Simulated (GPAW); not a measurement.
Records of electronic-structure calculations.

```cif
data_nascse2
_symmetry_space_group_name_H-M 'R-3m:H'
_symmetry_Int_Tables_number 166
_cell_length_a 3.9191
_cell_length_b 3.9191
_cell_length_c 20.7080
_cell_angle_alpha 90.000
_cell_angle_beta 90.000
_cell_angle_gamma 120.000
_cell_volume 275.45
loop_
_atom_site_label
_atom_site_type_symbol
_atom_site_symmetry_multiplicity
_atom_site_Wyckoff_symbol
_atom_site_fract_x
_atom_site_fract_y
_atom_site_fract_z
_atom_site_occupancy
Se1 Se 6 c 0.00000 0.00000 0.76042 1
Sc1 Sc 3 b 0.66667 0.33333 0.83333 1
Na1 Na 3 a 0.00000 0.00000 0.00000 1
_calc_subject 'How NaScSe2 absorbs and reflects light'
_calc_method 'DFT, LDA, plane-wave PAW (GPAW data sets), scalar-relativistic, RPA, optical limit (and 2 further levels or steps)'
_calc_program 'GPAW 26.7.0'
_calc_settings_of_one_run 'response mesh 10×10×10, line width 0.1 eV, local field cutoff 80 eV, cutoff 400 eV, RPA kernel'
_calc_cost '3 runs, 22 min in all on 1 thread of Arm Neoverse V1, shared host (the runs of this entry)'
_calc_notes 'In this version of GPAW the matrix elements of the optical limit are incomplete, which can lower ε − 1 by up to a tenth where first-row anions or d states rule, and shift it by more in d metals. Excitons and phonon-assisted transitions are missing; LDA gaps are as a rule too small, which pulls the onset down and ε∞ up. Distinct maxima of Im ε, read by a parabola through the highest points, lie at 2.52 eV (11), 2.99 eV (7.2), 4.18 eV (7.7) and 5.13 eV (6.8) for E ∥ x.'
_calc_electronic_dielectric_constant_eps_infinity_mean_over_x_y_and_z_by_symmetry_where_fewer_were_run_rpa '6.82'
_calc_main_peak_of_im_epsilon_first_axis '2.52 eV'
_calc_centre_of_weight_of_the_strongest_loss_peak_in_the_window_first_axis '16.3 eV'
```

[Machine, clock and banner lines and Python warnings are left out of the logs.]

[Logs are printed without paths, hosts, clocks, repeated set-up lines and the standing remarks that a program may print on its own settings, such as how far it seeks lower states.]

[Hosts, paths, dates, database ids (printed as entryN), source tags and the programs' standing remarks are cut or masked in the printed files.]
